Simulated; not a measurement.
Entries from a set of simulations; values are calculated unless marked as measured. Some values are withheld and marked by numbers in brackets.

```
! title: Bands by layer and vacuum level of monolayer ScCl3
! method: DFT, PBEsol, plane-wave PAW, default files, scalar-relativistic
! program: unnamed code
! settings of one run: cutoff 420 eV, 6×6×1 k-mesh, Fermi-Dirac occupations, smearing width 0.02 eV, photon energies (21.2, 40.8, 600, 1486.7, 9251.7) eV, gaussian fwhm 0.1 eV, lorentzian fwhm at zero 0.2 eV, lorentzian slope 0.08 eV per eV, sample temperature 77 K, light unpolarised, analyser angle 90 deg from the beam (unpolarised) or the polarisation (linear), emission gaussian fwhm 0.3 eV, DOS method Gaussian, spectral half width 0.2 eV, supercell matrix ([1, 0, 0], [0, 1, 0], [0, 0, 1]), primitive lattice ([6.384, 0.0, 0.0], [-3.192, 5.528706, 0.0], [0.0, 0.0, 17.91592]) Å, paw
! cost: 5 runs, 2.5 min in all on 4 threads of AMD EPYC 7B13 (Zen 3), shared host (the runs of this entry)
! notes: The program’s warnings: xc potential rough in thin density. The affinity uses the Kohn–Sham gap, which is too small, so the true affinity is lower and the true ionisation potential usually higher.
! ionisation potential: [2]
! electron affinity (Kohn–Sham): [1]
CELL_PARAMETERS angstrom
6.38400 0.00000 0.00000
-3.19200 5.52871 0.00000
0.00000 0.00000 17.91592
ATOMIC_POSITIONS crystal
Cl 0.03040 0.33333 0.57852
Cl 0.30293 0.96960 0.57852
Cl 0.66667 0.69707 0.57852
Sc 0.33333 0.66667 0.50001
Sc 0.00000 0.00000 0.49999
Cl 0.30293 0.33334 0.42148
Cl 0.03041 0.69707 0.42148
Cl 0.66666 0.96959 0.42148
```

Q: Give the missing entries.

[1] electron affinity (Kohn–Sham) (ScCl3): 4.21 eV. The valence top of monolayer ScCl3 lies 8.15 eV below the vacuum and the lowest empty level 4.21 eV.
[2] ionisation potential (ScCl3): 8.15 eV. The valence top of monolayer ScCl3 lies 8.15 eV below the vacuum and the lowest empty level 4.21 eV.

[Logs are printed without paths, hosts, clocks, repeated set-up lines and the standing remarks that a program may print on its own settings, such as how far it seeks lower states.]

[Hosts, paths, dates, database ids (printed as entryN), source tags and the programs' standing remarks are cut or masked in the printed files.]

[Maps of the electrostatic potential energy from the program leave out the sawtooth potential of an applied field or a dipole correction, so their vacuum need not be flat; work functions include it.]
